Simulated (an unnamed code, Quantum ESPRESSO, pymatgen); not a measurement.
# How much do settings move the PBE cell of SrVO3?, part 2 of 2

A determination of SrVO3 (doi:10.1016/S0925-8388(02)01349-X, 2003; from the Crystallography Open Database) has the symmetry Pm-3m by its coordinates and, in the standard setting, a = 3.8425 Å; the temperature isn't stated. Of 2 other database entries left by a screen for date, conditions and known doubts (one for each paper, copies merged, outliers from papers on other subjects dropped), 2 agree within 0.3 % on the edges; their volumes differ by -0.2 to -0.1 %. The calculations give a static lattice, without the thermal and zero-point expansion that the measured cell holds, so a cell somewhat smaller than measured can be the better one. Before PBE is judged against this, how far do numerical settings move its result?

Plane-wave DFT relaxations.

So far. Step 4 (PBE, cutoff 600 eV): PBE, cutoff 600 eV: volume error +1.2 %, against +1.2 % for PBE; the edges move by 0.01 % at most. Step 5 (PBE, k-mesh 9×9×9): PBE, k-mesh 9×9×9: volume error +1.3 %, against +1.2 % for PBE; the edges move by 0.05 % at most. The moment changes too, from 0.00 to 0.33 μB, and moment and volume are coupled.

### Step 6. PBE, smearing 0.01 eV

Level of this step: DFT, PBE, plane waves, PAW files of the set soft_1, scalar-relativistic, ferromagnetic start, cell and ions relaxed at zero pressure, no thermal or zero-point expansion; PAW set soft_1 (unnamed code).

This run takes the base input with another smearing width, since occupation smearing acts like an electronic temperature.

Contents of input.yaml:

```yaml
crystal:
  lattice:
    - [3.8425, 0.0, 0.0]
    - [0.0, 3.8425, 0.0]
    - [0.0, 0.0, 3.8425]
  atoms:
    - { symbol: Sr, position: [0.0, 0.0, 0.0] }
    - { symbol: V, position: [0.5, 0.5, 0.5], spin: 2.0 }
    - { symbol: O, position: [0.5, 0.0, 0.5] }
    - { symbol: O, position: [0.0, 0.5, 0.5] }
    - { symbol: O, position: [0.5, 0.5, 0.0] }
magnetization:
  spin_polarized: true
kpoints:
  mp_grid: { grid: [7, 7, 7] }
scf:
  occupations: { method: fermi_dirac, width: 0.01 }
hamiltonian:
  xc: pbe
  pseudopotentials: { kind: paw, paw: { folder: soft_1 } }
relax:
  f_tol: 0.01
  max_steps: 60
  cell: { stress_tol: 0.02 }
output:
  forces: true
  stress: true
```

Started as:

```bash
> dft run input.yaml --threads 4 --pin off --max-ram 10240MiB --backend cpu --events-out ev --progress --plain --runs-dir out
```

Numbers of over 12 decimals in the logs are rounded to 6 here.

Output:

```text
[...]
Crystal: 5 atoms, lattice volume = 56.734 Å³
Basis set: ecut = 420 eV, 1141 PW (Γ), exchange–correlation on 54×54×54 points (8 copies of the dense FFT grid, shifted against one another)
Bands: 27, of which v1, the nominal top of the filled ones, is band 21 counted from 1 (20 counted from 0)
Symmetry: 48 space group operations
[...]
--- Relaxed structure (4 steps of the walk, 4 accepted, 2 SCFs on fresh bases) ---
[...]
cell:  # Å, volume = 57.4041 Å³
    - [3.857574, 0, 0]
    - [0, 3.857574, 0.0]
    - [0, 0.0, 3.857574]
  atoms:
    - { symbol: Sr, position: [0, 0, 0] }
    - { symbol: V, position: [0.5, 0.5, 0.5] }
    - { symbol: O, position: [0.5, 0, 0.5] }
    - { symbol: O, position: [0, 0.5, 0.5] }
    - { symbol: O, position: [0.5, 0.5, 0] }
[key lines of the parts left out:]
SCF converged after 8 iterations
Magnetization: 0.1020 μB (20.5510 up, 20.4490 down)
Free energy (F): -8165.304752 eV
Fermi energy:    12.225148 eV
P = ⅓ Tr σ = 0.0025 GPa (0.025 kbar)
```

Run time: 5.1 s. Hardware: 4 threads of AMD EPYC 9R14 (Zen 4), shared host; peak memory 0.49 GiB.

Conventional cell: a = 3.8576 Å (+0.39 %); volume 11.481 Å³ an atom; total moment 0.10 μB a primitive cell.

PBE, smearing 0.01 eV: volume error +1.2 %, against +1.2 % for PBE; the edges move by 0.00 % at most. The moment changes too, from 0.00 to 0.10 μB, and moment and volume are coupled.

### Step 7. LDA-D4, varied settings

The next run changes the settings shown in the input.

input.yaml, the sections that differ from step 6:

```yaml
scf:
  occupations: { method: fermi_dirac, width: 0.05 }
  max_iter: 80
hamiltonian:
  xc: lda
  pseudopotentials: { kind: paw, paw: { folder: soft_1 }, xc_functional: pbe }
  dispersion: d4
relax:
  f_tol: 0.01
  max_steps: 30
  cell: { stress_tol: 0.02 }
# crystal, magnetization, kpoints, output: as in step 6
```

Output:

```text
Warning: the engine holds no damping parameters fitted to this dispersion correction and functional, so the run takes those fitted to pbe (hamiltonian.dispersion, under Limitations)
[...]
Crystal: 5 atoms, lattice volume = 56.734 Å³
Basis set: ecut = 420 eV, 1141 PW (Γ)
Bands: 27, of which v1, the nominal top of the filled ones, is band 21 counted from 1 (20 counted from 0)
Symmetry: 48 space group operations
[...]
k-points: 20 of 343
[...]
Starting moments: Σ|m| = 2 μB on 1 of 5 sites
[...]
SCF iter   1: F=—  HF=-7979.052572 eV  |F-HF|=—  |Δ(HF+E_count)|=         —  Δρ=4.56e-2 (↑4.56e-2 ↓2.94e-2)  dr2=1.59e0  dr2_m=4.08e-1  M=1.000 μB ∫|m|=1.338 μB  β_m=0.30  ethr=3.10e-3  ⟨swp⟩=7.4  Hψ=5310  notcnv=0
[...]
SCF iter  14: F=-7978.686418 eV  HF=-7978.686418 eV  |F-HF|=8.19e-12  |Δ(HF+E_count)|=  6.37e-12  Δρ=4.89e-8 (↑4.89e-8 ↓4.54e-8)  dr2=8.34e-12  dr2_m=9.33e-15  M=-0.000 μB ∫|m|=0.000 μB  ethr=1.00e-12  ⟨swp⟩=1.0  Hψ=2340  notcnv=0
[...]
SCF 1 converged in 14 iterations: F = -7978.686418 eV  dr2 = 8.34e-12
[...]
relax step   1: F+E_penalty+E_count = -7978.68641763 eV  Δ(F+E_penalty+E_count) = +0.000e0 eV  max|allowed force component| = 8.683e-29 eV/Å  Δτ_max = 0.0000 Å  P = -13.782 GPa  Ω = 56.734 Å³  (14 SCF iters, dr2 threshold 1.00e-7 eV, accepted)
[...]
relax step   2: F+E_penalty+E_count = -7978.87069905 eV  Δ(F+E_penalty+E_count) = -1.843e-1 eV  max|allowed force component| = 2.033e-29 eV/Å  Δτ_max = 0.0000 Å  P = -2.330 GPa  Ω = 53.456 Å³  energy of the carried Pulay correction = +1.327e-2 eV  (10 SCF iters, dr2 threshold 5.00e-7 eV, accepted)
[...]
relax step   5: F+E_penalty+E_count = -7978.86597807 eV  Δ(F+E_penalty+E_count) = +1.112e-2 eV  max|allowed force component| = 1.424e-29 eV/Å  Δτ_max = 0.0000 Å  P = -0.350 GPa  Ω = 52.902 Å³  stress off target by 3.50e-1 GPa  SCF on the basis re-selected at this cell (its energy is not comparable with the rows above)  (11 SCF iters)
[...]
relax step   7: F+E_penalty+E_count = -7978.86626303 eV  Δ(F+E_penalty+E_count) = +1.493e-4 eV  max|allowed force component| = 1.153e-29 eV/Å  Δτ_max = 0.0000 Å  P = -0.004 GPa  Ω = 52.821 Å³  stress off target by 3.89e-3 GPa  SCF on the basis re-selected at this cell (its energy is not comparable with the rows above)  (7 SCF iters)
[...]
SCF converged after 7 iterations
Magnetization: 0.0000 μB (20.5000 up, 20.5000 down)
Absolute magnetization: 0.0000 μB (∫|ρ↑−ρ↓|, with the PAW one-centre terms)
[...]
Per-site moments (μB) at R_I (Å): [(3.8396463911871477e-10, 1.094403), (4.71504294662339e-8, 0.773860), (-3.751453084989592e-9, 0.773860), (-3.7514531052207815e-9, 0.773860), (-3.751453362272247e-9, 0.773860)]
Free energy (F): -7978.866263 eV
[...]
Internal energy: -7978.855084 eV  (E = F + TS)
E sigma→0 (E₀):  -7978.860674 eV
Entropy (-TS):   -0.011179 eV (-2.236 meV/atom)
Fermi energy:    13.272105 eV
[...]
--- Stress (GPa, compression-positive) ---
       -0.003888      -0.000000       0.000000
       -0.000000      -0.003888       0.000000
        0.000000       0.000000      -0.003888
  P = ⅓ Tr σ = -0.0039 GPa (-0.039 kbar)
--- Relaxed structure (5 steps of the walk, 5 accepted, 2 SCFs on fresh bases) ---
[...]
cell:  # Å, volume = 52.8208 Å³
    - [3.752047, 0, 0]
    - [0, 3.752047, 0.0]
    - [0.0, 0.0, 3.752047]
  atoms:
    - { symbol: Sr, position: [0, 0, 0] }
    - { symbol: V, position: [0.5, 0.5, 0.5] }
    - { symbol: O, position: [0.5, 0, 0.5] }
    - { symbol: O, position: [0, 0.5, 0.5] }
    - { symbol: O, position: [0.5, 0.5, 0] }
```

The job ended after 5.8 s (4 threads; peak memory 0.47 GiB).

The PAW files were generated with PBE; the program regenerates their frozen core and local potential for this functional.

The run finished. A setting was moved off its sound value on purpose, so it serves as a test and not as the result.

The fault put into the input: dispersion added to a functional that already overbinds.

Cell at the end: a = 3.752 Å, against 3.858 Å for PBE.

LDA already mimics and overshoots short-range attraction, so a dispersion term counts it twice. The cure is to pair dispersion with a GGA or meta-GGA that was fitted with it.

### Step 8. All runs together

```tsv
run	Δa (%)	ΔV (%)	wall time
PBE	+0.39	+1.2	5.4 s
PBE, k-mesh 4×4×4	+0.55	+1.7	3 s
PBE, cutoff 600 eV	+0.38	+1.2	4.8 s
PBE, k-mesh 9×9×9	+0.44	+1.3	7.3 s
PBE, smearing 0.01 eV	+0.39	+1.2	5.1 s
```

The unnamed code times are on 4 threads of AMD EPYC 9R14 (Zen 4), shared host.

### Step 9. Outcome

```
measured volume                  : 11.347 Å³ an atom
PBE, base settings               : 11.481 Å³ an atom (+1.2 %)
range over the runs of the table : +1.2 to +1.7 %
```

What this shows: Among the runs of the table, settings move the PBE volume by 0.5 points at most (PBE, k-mesh 4×4×4) and single edges by 0.15 %, against a volume error of +1.2 % in the base run. A denser mesh and a higher cutoff move no edge by more than 0.05 %. Thermal and zero-point motion add to the measured volume, from a few tenths of a percent in stiff or open networks to a few percent in soft salts, soft metals and crystals of the lightest elements. A static lattice lacks it, so the fair target lies below the measured volume, by an amount that wasn't calculated. The other entries differ from the reference by up to 0.2 % in volume. The moments die out at the base settings. An open d shell in such a compound usually keeps local moments, so the runs may describe the wrong state. The series held 21 more runs that this account leaves out, of which 5 used unsound settings on purpose and 2 others didn't finish. Their results may lie outside the ranges given here.

[Logs are printed without paths, hosts, clocks, repeated set-up lines and the standing remarks that a program may print on its own settings, such as how far it seeks lower states.]

[Hosts, paths, dates, database ids (printed as entryN), source tags and the programs' standing remarks are cut or masked in the printed files.]

[Quantum ESPRESSO's closing line is left out.]

[This study's Quantum ESPRESSO runs used version 7.5.]
